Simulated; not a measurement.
## KCl (Fm-3m): V_Cl, q = −1

Wanted: the geometry of V_Cl at charge −1 in KCl (Fm-3m), and the states that it brings. We take a cell of 32 host atoms with 1 Cl taken out.

Program: an electronic-structure code. Level of theory: plane-wave PAW DFT, PBE; relaxation and single points of a defect supercell at fixed charge in a uniform background. Results are calculated unless marked as measured.

## 1. The starting structure

The cell holds 31 atoms: 16 K and 15 Cl. Cell: a = 11.047 Å, b = 11.047 Å, c = 11.047 Å, α = 109.5°, β = 109.5°, γ = 109.5°. It derives from KCl (space group Fm-3m). Nearest the centre at fractional (0.500, 0.500, 0.500): K12 at 3.19 Å, K10 at 3.19 Å, K7 at 3.19 Å, K15 at 3.19 Å, K16 at 3.19 Å, K6 at 3.19 Å, Cl27 at 4.51 Å, Cl24 at 4.51 Å. The cell carries charge −1.

Screening for the image-charge correction: ε∞ = 2.28, ε0 = 5.56, computed on the host (DFPT, PBE).

The cell's shortest repeat is 11.0 Å.

## 2. Relaxation, PBE

Each atom starts 0.05 Å or so off its site in a random direction: a symmetric start keeps its symmetry, and would miss off-centre moves and Jahn–Teller distortions. Forces are taken at one point at (¼, ¼, ¼). The cell holds 1 electron more than the neutral one, with a uniform background that keeps it neutral on the whole.

File qm1.relax/input.yaml:

```yaml
crystal:
  lattice:
    - [-6.37791323, 6.37791323, 6.37791323]
    - [6.37791323, -6.37791323, 6.37791323]
    - [6.37791323, 6.37791323, -6.37791323]
  atoms:
    - { symbol: K, position: [0.0, 0.0, 0.0] }
    - { symbol: K, position: [0.0, 0.25, 0.75] }
    - { symbol: K, position: [0.0, 0.5, 0.5] }
    - { symbol: K, position: [0.0, 0.75, 0.25] }
    - { symbol: K, position: [0.25, 0.0, 0.75] }
    - { symbol: K, position: [0.25, 0.25, 0.5] }
    - { symbol: K, position: [0.25, 0.5, 0.25] }
    - { symbol: K, position: [0.25, 0.75, 0.0] }
    - { symbol: K, position: [0.5, 0.0, 0.5] }
    - { symbol: K, position: [0.5, 0.25, 0.25] }
    - { symbol: K, position: [0.5, 0.5, 0.0] }
    - { symbol: K, position: [0.5, 0.75, 0.75] }
    - { symbol: K, position: [0.75, 0.0, 0.25] }
    - { symbol: K, position: [0.75, 0.25, 0.0] }
    - { symbol: K, position: [0.75, 0.5, 0.75] }
    - { symbol: K, position: [0.75, 0.75, 0.5] }
    - { symbol: Cl, position: [0.0, 0.0, 0.5] }
    - { symbol: Cl, position: [0.0, 0.25, 0.25] }
    - { symbol: Cl, position: [0.0, 0.5, 0.0] }
    - { symbol: Cl, position: [0.0, 0.75, 0.75] }
    - { symbol: Cl, position: [0.25, 0.0, 0.25] }
    - { symbol: Cl, position: [0.25, 0.25, 0.0] }
    - { symbol: Cl, position: [0.25, 0.5, 0.75] }
    - { symbol: Cl, position: [0.25, 0.75, 0.5] }
    - { symbol: Cl, position: [0.5, 0.0, 0.0] }
    - { symbol: Cl, position: [0.5, 0.25, 0.75] }
    - { symbol: Cl, position: [0.5, 0.5, 0.5] }
    - { symbol: Cl, position: [0.5, 0.75, 0.25] }
    - { symbol: Cl, position: [0.75, 0.0, 0.75] }
    - { symbol: Cl, position: [0.75, 0.25, 0.5] }
    - { symbol: Cl, position: [0.75, 0.5, 0.25] }
    - { symbol: Cl, position: [0.75, 0.75, 0.0] }
  supercell: [1, 1, 1]
  defects: [{ vacancy: 26 }]
total_charge: -1
basis:
  ecutwfc: 420
  xc_grid: 2
hamiltonian:
  xc: pbe
  pseudopotentials: { kind: paw, paw: { folder: soft_1 } }
kpoints:
  mp_grid: { grid: [1, 1, 1], shift: [0.25, 0.25, 0.25] }
scf:
  occupations: { method: fixed }
  max_iter: 80
output:
  forces: true
  charged_corrections: { epsilon: 2.28, static_epsilon: 5.56 }
relax:
  f_tol: 0.01
  max_steps: 80
  random_displacement: { amplitude: 0.05, seed: 3652 }
checkpoint:
  write: "../qm1.relax.run"
  compress: false
  write_wavefunctions: true
  write_every: 100000
```

On the command line:

```sh
$ dft run input.yaml --threads 4 --pin off --max-ram 15073MiB --backend cpu --events-out ev --progress --plain --runs-dir out
```

Numbers of over 12 decimals in the logs are rounded to 6 here.

Output:

```text
[... repeated set-up lines and file paths are left out, and long positions are rounded to six places ...]
Engine: dft, aarch64-unknown-linux-gnu
Pseudopotentials: kind: paw
Pseudopotential: K, paw, valence charge 9, recommended cutoff 420 eV (normal), soft_1/K.paw
Pseudopotential: Cl, paw, valence charge 7, recommended cutoff 420 eV (normal), soft_1/Cl.paw
Functional definition: PBE
  parameter kappa = 0.804
  parameter beta = 0.066725
  exchange = pbe_x(kappa = kappa, mu = beta*pi^2/3)
  correlation = pbe_c(beta = beta)
Crystal: 31 atoms, lattice volume = 1037.757 Å³
Basis set: ecut = 420 eV, 20377 PW (Γ), exchange–correlation on 150×150×150 points (8 copies of the dense FFT grid, shifted against one another)
Bands: 156, of which v1, the nominal top of the filled ones, is band 125 counted from 1 (124 counted from 0)
Symmetry: 1 space group operations
k-points: 1
Non-local potential: K, projectors of the file, l = 0: 3, l = 1: 2, l = 2: 2
Non-local potential: Cl, projectors of the file, l = 0: 2, l = 1: 2, l = 2: 1
PAW form: soft (Blöchl's): semilocal exchange-correlation on the pseudo side does not see the compensation charge
PAW one-centre angular grid: K, 110 points (default); XC on 64 Gauss nodes
PAW one-centre angular grid: Cl, 110 points (default); XC on 64 Gauss nodes
Initial density: superposition of atomic densities (chi_scale 0.1, normalization cell, long waves kept (reshape's long-wave potential 0.19 eV rms))
Initial wavefunctions: pseudopotential atomic-orbital guess
Functional: x = pbe(κ = 0.804, μ = 0.219515), c = pbe(β = 0.066725)
SCF iter   1: F=—  HF=-40864.880344 eV  |F-HF|=—  |Δ(HF+E_count)|=         —  Δρ=4.45e-2  dr2=3.93e1  ethr=3.10e-3  ⟨swp⟩=5.0  Hψ=458  notcnv=0  defer=28
preconditioner: auto → Resta (q_TF=auto, 2.152 Å⁻¹)  ε∞=4.0  [insulator: Δε(μ)=1.923 eV  Ē_g=6.430 eV  n_scr=176 (ndim 8)  ℏωp=11.1 eV  f_vac=0.000  ε∞_Penn≈4.0]
SCF iter   2: F=—  HF=-40852.382300 eV  |F-HF|=—  |Δ(HF+E_count)|=    1.25e1  Δρ=1.41e-2  dr2=6.33e0  ethr=3.10e-3  ⟨swp⟩=3.0  Hψ=305  notcnv=0  defer=28
SCF iter   3: F=—  HF=-40850.161801 eV  |F-HF|=—  |Δ(HF+E_count)|=    2.22e0  Δρ=5.70e-3  dr2=8.57e-1  ethr=2.53e-3  ⟨swp⟩=3.0  Hψ=253  notcnv=0  defer=29
SCF iter   4: F=—  HF=-40850.028883 eV  |F-HF|=—  |Δ(HF+E_count)|=   1.33e-1  Δρ=1.43e-3  dr2=3.22e-2  ethr=3.43e-4  ⟨swp⟩=4.0  Hψ=289  notcnv=0  defer=28
SCF iter   5: F=—  HF=-40850.047679 eV  |F-HF|=—  |Δ(HF+E_count)|=   1.88e-2  Δρ=4.59e-4  dr2=3.18e-3  ethr=1.29e-5  ⟨swp⟩=3.0  Hψ=241  notcnv=0  defer=29
SCF iter   6: F=—  HF=-40850.053866 eV  |F-HF|=—  |Δ(HF+E_count)|=   6.19e-3  Δρ=9.29e-5  dr2=1.12e-4  ethr=1.27e-6  ⟨swp⟩=2.0  Hψ=243  notcnv=0  defer=29
SCF iter   7: F=—  HF=-40850.055130 eV  |F-HF|=—  |Δ(HF+E_count)|=   1.26e-3  Δρ=2.49e-5  dr2=7.35e-6  ethr=4.50e-8  ⟨swp⟩=3.0  Hψ=268  notcnv=0  defer=29
SCF iter   8: F=-40850.055141 eV  HF=-40850.055141 eV  |F-HF|=1.12e-7  |Δ(HF+E_count)|=   1.11e-5  Δρ=6.74e-6  dr2=7.57e-7  ethr=1.00e-9  ⟨swp⟩=5.0  Hψ=512  notcnv=0
SCF 1 converged in 8 iterations: F = -40850.055141 eV  dr2 = 7.57e-7
  greatest PAW one-centre occupation: 0.988 electrons in one spin orbital (limit 2), on the K atom at site 5 (counted from 0), in its partial waves of l = 0
relax step   1: F+E_penalty+E_count = -40850.05514141 eV  Δ(F+E_penalty+E_count) = +0.000e0 eV  max|allowed force component| = 3.217e-1 eV/Å  Δτ_max = 0.0000 Å  (8 SCF iters, dr2 threshold 2.50e-6 eV, accepted)
[... the SCF cycles and remarks between the steps are left out from here to the last step ...]
relax step   2: F+E_penalty+E_count = -40850.30051898 eV  Δ(F+E_penalty+E_count) = -2.454e-1 eV  max|allowed force component| = 8.119e-2 eV/Å  Δτ_max = 0.1174 Å  (6 SCF iters, dr2 threshold 6.47e-6 eV, accepted)
relax step   3: F+E_penalty+E_count = -40850.32108881 eV  Δ(F+E_penalty+E_count) = -2.057e-2 eV  max|allowed force component| = 1.020e-2 eV/Å  Δτ_max = 0.0438 Å  (6 SCF iters, dr2 threshold 4.12e-7 eV, accepted)
SCF iter   1: F=—  HF=-40850.320631 eV  |F-HF|=—  |Δ(HF+E_count)|=         —  Δρ=2.26e-4  dr2=9.40e-4  ethr=1.92e-6  ⟨swp⟩=5.0  Hψ=350  notcnv=0  defer=28
SCF iter   2: F=—  HF=-40850.320377 eV  |F-HF|=—  |Δ(HF+E_count)|=   2.54e-4  Δρ=7.11e-5  dr2=6.02e-5  ethr=3.76e-7  ⟨swp⟩=2.0  Hψ=261  notcnv=0  defer=28
SCF iter   3: F=—  HF=-40850.321365 eV  |F-HF|=—  |Δ(HF+E_count)|=   9.88e-4  Δρ=2.54e-5  dr2=5.07e-6  ethr=2.41e-8  ⟨swp⟩=2.0  Hψ=226  notcnv=0  defer=28
SCF iter   4: F=—  HF=-40850.321365 eV  |F-HF|=—  |Δ(HF+E_count)|=   3.78e-7  Δρ=3.72e-6  dr2=2.16e-7  ethr=2.03e-9  ⟨swp⟩=2.0  Hψ=202  notcnv=0  defer=28
SCF iter   5: F=-40850.321366 eV  HF=-40850.321366 eV  |F-HF|=1.31e-8  |Δ(HF+E_count)|=   9.43e-8  Δρ=1.25e-6  dr2=1.99e-8  ethr=4.00e-11  ⟨swp⟩=5.0  Hψ=520  notcnv=0
SCF 4 converged in 5 iterations: F = -40850.321366 eV  dr2 = 1.99e-8
relax step   4: F+E_penalty+E_count = -40850.32136552 eV  Δ(F+E_penalty+E_count) = -2.767e-4 eV  max|allowed force component| = 9.749e-4 eV/Å  Δτ_max = 0.0078 Å  (5 SCF iters, accepted)
NSCF: frozen V_eff on 1 k-points
the band table was solved once a step of the walk had ended and its energy, with any forces and stress, was formed, with the checks that follow a solve (863 applications of the Hamiltonian). They found nothing against the state; [...]
SCF converged after 5 iterations
Free energy (F): -40850.321366 eV
Harris-Foulkes:  -40850.321366 eV  (|F-HF|=1.31e-8)
Internal energy: -40850.321366 eV  (E = F + TS)
E sigma→0 (E₀):  -40850.321366 eV
Fermi energy:    5.307350 eV
--- Per-component energies (eV) ---
  E_band       = -2207.829529
  E_kinetic    = 6384.706723
  E_local      = -13674.386551  (includes V_loc(G=0)·N_el)
  E_nonlocal   = 672.421349
  E_hartree    = 4670.404221
  E_xc         = -3797.232916
  E_vxc        = -4416.877143  (∫ρ·V_xc dr)
  E_paw        = -22401.722040  (= ΣΔE_a)
  E_vpaw       = -514.503806  (= ΣTr[D̂ρ^β])
  E_aug_tail   = 0.001556  (compensation charges beyond the density's cutoff)
  E_ewald      = -12704.513709
  E_smearing   = -0.000000  (= −TS)
  E_closure    = -0.000000  (closes the sum)
  E_deformation_potential = -9.314514  (in the stress; not in F)
  Σ components = -40850.321366   (vs F -40850.321366, Δ=0.00e0)
--- Forces (eV/Å), atoms counted from 1 ---
  atom   1  K     -0.00014122    -0.00006370     0.00000433
  atom   2  K     -0.00005291     0.00009713     0.00021701
  atom   3  K      0.00008831    -0.00004277     0.00020427
  atom   4  K     -0.00006389    -0.00005587     0.00022769
  atom   5  K      0.00002091     0.00006549    -0.00030000
  atom   6  K      0.00014475     0.00015885    -0.00097484
  atom   7  K      0.00034062    -0.00075318    -0.00020291
  atom   8  K     -0.00017966    -0.00017099    -0.00005668
  atom   9  K     -0.00027308     0.00046269    -0.00011370
  atom  10  K     -0.00034135    -0.00005431    -0.00007688
  atom  11  K      0.00029079     0.00043404    -0.00016354
  atom  12  K      0.00036908     0.00001808     0.00010121
  atom  13  K     -0.00006251    -0.00031861    -0.00004149
  atom  14  K      0.00019761    -0.00007416    -0.00002235
  atom  15  K      0.00014843     0.00038845     0.00006581
  atom  16  K      0.00027420    -0.00011075     0.00022487
  atom  17  Cl     0.00001125    -0.00032154     0.00039079
  atom  18  Cl    -0.00016437     0.00027830     0.00018259
  atom  19  Cl    -0.00010081    -0.00031322     0.00042524
  atom  20  Cl    -0.00037938     0.00030324    -0.00001539
  atom  21  Cl     0.00024800    -0.00004179     0.00014972
  atom  22  Cl    -0.00024413     0.00026945    -0.00031100
  atom  23  Cl    -0.00018453     0.00030987     0.00007053
  atom  24  Cl     0.00012088     0.00002305    -0.00024573
  atom  25  Cl     0.00006731    -0.00011730    -0.00017375
  atom  26  Cl     0.00024758    -0.00030431    -0.00001118
  atom  27  Cl    -0.00033989    -0.00066959     0.00023401
  atom  28  Cl     0.00067982     0.00010686     0.00032306
  atom  29  Cl     0.00001602     0.00008164     0.00008926
  atom  30  Cl    -0.00067341     0.00014941     0.00025444
  atom  31  Cl    -0.00003785     0.00026411    -0.00045437
  max |Σ_I F_I| component: 2.66e-5 eV/Å
--- Charged-cell corrections in eV (Makov–Payne, q = -1.000 e, ε = 5.560) ---
  F (periodic)     = -40850.321366  (uncorrected; the corrections below are reported, never added to it)
  E_corr1          = +0.369444  (monopole, q²α_M/2εL)
  F Makov-Payne    = -40849.951922  (F + E_corr1; no measured alignment; for a localised charge, not one spread in a band: unchecked)
  no potential alignment in this run, which stands beside a crystal: run the host's input off dft write-host-input, and read the two finished runs by dft place-levels (neither reads a slab, a wire or a sheet, whose cell leaves a vacuum)
--- Band table (eV) ---
  k-point 0: bands = ["-27.0334", "-27.0332", "-27.0330", "-27.0328", [... 148 left out ...] "8.4773", "8.5188", "8.5190", "8.5190"]
--- Relaxed structure (4 steps of the walk, 4 accepted, 0 SCFs on fresh bases) ---
  F+E_penalty+E_count = -40850.32136552 eV   max|allowed force component| = 9.749e-4 eV/Å
  atoms:
    - { symbol: K, position: [-0.000997, -0.000264, -0.000793] }
    - { symbol: K, position: [-0.001053, 0.249667, 0.749183] }
    - { symbol: K, position: [-0.001041, 0.499699, 0.499186] }
    - { symbol: K, position: [-0.001039, 0.749669, 0.249196] }
    - { symbol: K, position: [0.249029, -0.000283, 0.749212] }
    - { symbol: K, position: [0.256679, 0.257385, 0.499176] }
    - { symbol: K, position: [0.256710, 0.499698, 0.256875] }
    - { symbol: K, position: [0.249002, 0.749692, -0.000767] }
    - { symbol: K, position: [0.498958, -0.000290, 0.499172] }
    - { symbol: K, position: [0.498987, 0.257335, 0.256826] }
    - { symbol: K, position: [0.498971, 0.499709, -0.000880] }
    - { symbol: K, position: [0.498971, 0.742034, 0.741530] }
    - { symbol: K, position: [0.749034, -0.000302, 0.249246] }
    - { symbol: K, position: [0.748988, 0.249665, -0.000809] }
    - { symbol: K, position: [0.741359, 0.499700, 0.741549] }
    - { symbol: K, position: [0.741359, 0.742024, 0.499200] }
    - { symbol: Cl, position: [-0.000985, -0.000321, 0.499231] }
    - { symbol: Cl, position: [-0.009811, 0.245316, 0.244814] }
    - { symbol: Cl, position: [-0.001011, 0.499661, -0.000764] }
    - { symbol: Cl, position: [0.007789, 0.754130, 0.753622] }
    - { symbol: Cl, position: [0.244567, -0.009121, 0.244778] }
    - { symbol: Cl, position: [0.244616, 0.245353, -0.009600] }
    - { symbol: Cl, position: [0.244537, 0.499696, 0.753564] }
    - { symbol: Cl, position: [0.244602, 0.754087, 0.499184] }
    - { symbol: Cl, position: [0.499013, -0.000317, -0.000783] }
    - { symbol: Cl, position: [0.499026, 0.245301, 0.753594] }
    - { symbol: Cl, position: [0.499033, 0.754091, 0.244863] }
    - { symbol: Cl, position: [0.753333, 0.008403, 0.753525] }
    - { symbol: Cl, position: [0.753366, 0.245297, 0.499187] }
    - { symbol: Cl, position: [0.753321, 0.499696, 0.244793] }
    - { symbol: Cl, position: [0.753404, 0.754131, 0.007970] }
```

Run time: 24 s. Hardware: 4 threads of Arm Neoverse V1, shared host; peak memory 1.2 GiB; 92 s of CPU time.

Step by step:

```
step  energy less that of the first step (eV)  largest force component (eV/Å)
   1                                   0.0000                          0.3217
   2                                  -0.2454                          0.0812
   3                                  -0.2659                          0.0102
   4                                  -0.2662                          0.0010
```

The atoms that moved most (Å, from the sites as typed, ahead of the random displacement, the mean shift of all atoms taken out):

```
atom      dx      dy      dz  length
  K6   0.000   0.000   0.098   0.098
  K7   0.000   0.098   0.000   0.098
 K12  -0.098   0.000   0.000   0.098
 K16   0.000   0.000  -0.098   0.098
 K15   0.000  -0.097   0.000   0.097
 K10   0.097   0.000   0.000   0.097
Cl23   0.056  -0.001  -0.056   0.080
Cl21  -0.056   0.000  -0.056   0.080
```

Final coordinates:

```xyz
31
Lattice="-6.3779 6.3779 6.3779 6.3779 -6.3779 6.3779 6.3779 6.3779 -6.3779" Properties=species:S:1:pos:R:3 pbc="T T T"
K    -0.0004   -0.0097   -0.0030
K     6.3773    3.1792   -3.1926
K     6.3774   -0.0099   -0.0034
K     6.3773   -3.1986    3.1854
K     3.1883    6.3685   -3.1919
K     3.1882    3.1792    0.0950
K     3.1881    0.0886    3.1860
K     3.1885   -3.1983    6.3745
K    -0.0005    6.3678   -0.0032
K     0.0968    3.1793    3.1857
K    -0.0009   -0.0103    6.3751
K     6.2796    3.1792    3.1856
K    -3.1895    6.3689    3.1857
K    -3.1898    3.1795    6.3745
K     3.1883    6.2708    3.1858
K     3.1881    3.1796    6.2770
Cl    3.1883    3.1798   -3.1924
Cl    3.1886   -0.0658   -0.0594
Cl    3.1884   -3.1981    3.1852
Cl    9.5666    0.0464    0.0529
Cl   -0.0568    3.1792   -0.0595
Cl   -0.0565   -0.0659    3.1862
Cl    6.4335    3.1788   -0.0595
Cl    6.4332   -0.0657    3.1858
Cl   -3.1897    3.1797    3.1856
Cl    3.1881    6.4246   -0.0591
Cl    3.1885   -0.0650    6.4306
Cl    0.0548    9.5570    0.0524
Cl   -0.0567    6.4242    3.1856
Cl   -0.0563    3.1789    6.4304
Cl    0.0555    0.0462    9.5641
```

The largest force component ends at 0.0010 eV/Å, within the tolerance of 0.01 eV/Å. The energy fell by 0.27 eV, counted from the randomly displaced start.

The atoms nearest to the centre after the run:

```
atom  distance (Å)
 K15         3.082
 K16         3.088
 K12         3.091
 K10         3.092
  K6         3.094
  K7         3.100
Cl20         4.580
Cl31         4.582
Cl29         4.583
Cl26         4.585
Cl28         4.586
Cl30         4.587
Cl23         4.591
Cl21         4.592
Cl27         4.593
Cl24         4.595
```

(Continued in part 2 of 2.)

[Logs are printed without paths, hosts, clocks, repeated set-up lines and the standing remarks that a program may print on its own settings, such as how far it seeks lower states.]

[Hosts, paths, dates, database ids (printed as entryN), source tags and the programs' standing remarks are cut or masked in the printed files.]

[A defect's name tells the site on which it was built; relaxed atoms can leave that site.]

[For some hosts the program warned that the k-mesh of the response run may be too coarse for force constants and the static dielectric constant; such warnings are not shown here.]
